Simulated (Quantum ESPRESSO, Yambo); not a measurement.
A series of runs on CdTe (F-43m).

It takes space group F-43m (No. 216, cubic). Conventional cell: a = 6.480 Å, b = 6.480 Å, c = 6.480 Å, α = 90.00°, β = 90.00°, γ = 90.00°. Nearest to Cd lie 4 Te at 2.81 Å. Nearest to Te lie 4 Cd at 2.81 Å. Farther neighbours and most contacts between anions are not listed.

```
Cd Te
1.0
     0.00000    3.24000    3.24000
     3.24000    0.00000    3.24000
     3.24000    3.24000    0.00000
Cd Te
1 1
Cartesian
  0.0000 0.0000 0.0000
  1.6200 1.6200 1.6200
```

The cell and positions come from the Crystallography Open Database and are kept as given unless a step says otherwise. Spin-orbit coupling is left out unless a run names it.

Binding of the lowest exciton below the direct gap on several meshes. The term is the screened Coulomb energy of one cell of the mesh. Program: Yambo 5.3.0.

```
  run  mesh cell's Coulomb term (eV)  binding (eV)
4×4×4                         0.1023         0.085
8×8×8                         0.1303         0.113
6×6×6                         0.1334         0.114
```

Fit the values against the mesh cell's Coulomb term by a straight line and predict the withheld run, 10×10×10 (mesh cell's Coulomb term = 0.1157). How good is the prediction?

Least squares: the means are x = 0.122 and y = 0.104 eV; Σ(x − x̄)(y − ȳ) = 0.0005657 and Σ(x − x̄)² = 0.0005885, so the slope is 0.9614.

binding: -0.013 +0.9614 x eV, with an r.m.s. residual of 0.001 eV. It predicts 0.098 eV; the run gave 0.101 eV, a miss of +0.003 eV, 10 % of the range of the series. The form holds roughly.

With all rows in place the slope between neighbours lies between +0.4787 and +1.186, so the series is no line and its intercept is not to be trusted; the two rows nearest to it give -0.037 eV.

The binding follows the mesh's own term while the mesh is too coarse to resolve the exciton, and levels off only beyond that, so no converged binding can be read from this line.

Limits: not at the basis limit; no spin-orbit coupling.

Wall times in the study that this comes from, which may hold more runs than are used here (PBE, CdTe, 2 atoms, cutoff 94 Ry), all on 4 MPI ranks of Arm Neoverse V1, shared host:

| program | run | k-mesh | bands | wall time |
| --- | --- | --- | --- | --- |
| Quantum ESPRESSO's pw.x | SCF | 6×6×6 | – | 18 s |
| Quantum ESPRESSO's pw.x | states at fixed density | 6×6×6 | 37 | 7.3 s |
| Quantum ESPRESSO's pw.x | states at fixed density | 8×8×8 | 37 | 13 s |
| Quantum ESPRESSO's pw.x | states at fixed density | 10×10×10 | 37 | 19 s |

Each time is that of one step. Some steps read the files of earlier runs, which need not all be listed here.

[Paths, hosts, dates, memory and timing lines, banners, echoed tables and standing remarks are left out of the program output.]

[Logs are printed without paths, hosts, clocks, repeated set-up lines and the standing remarks that a program may print on its own settings, such as how far it seeks lower states.]

[Runs of the session that timed out or met a known fault of the program may be left out.]

[Hosts, paths, dates, database ids (printed as entryN), source tags and the programs' standing remarks are cut or masked in the printed files.]

[This study's Quantum ESPRESSO runs used version 7.5.]
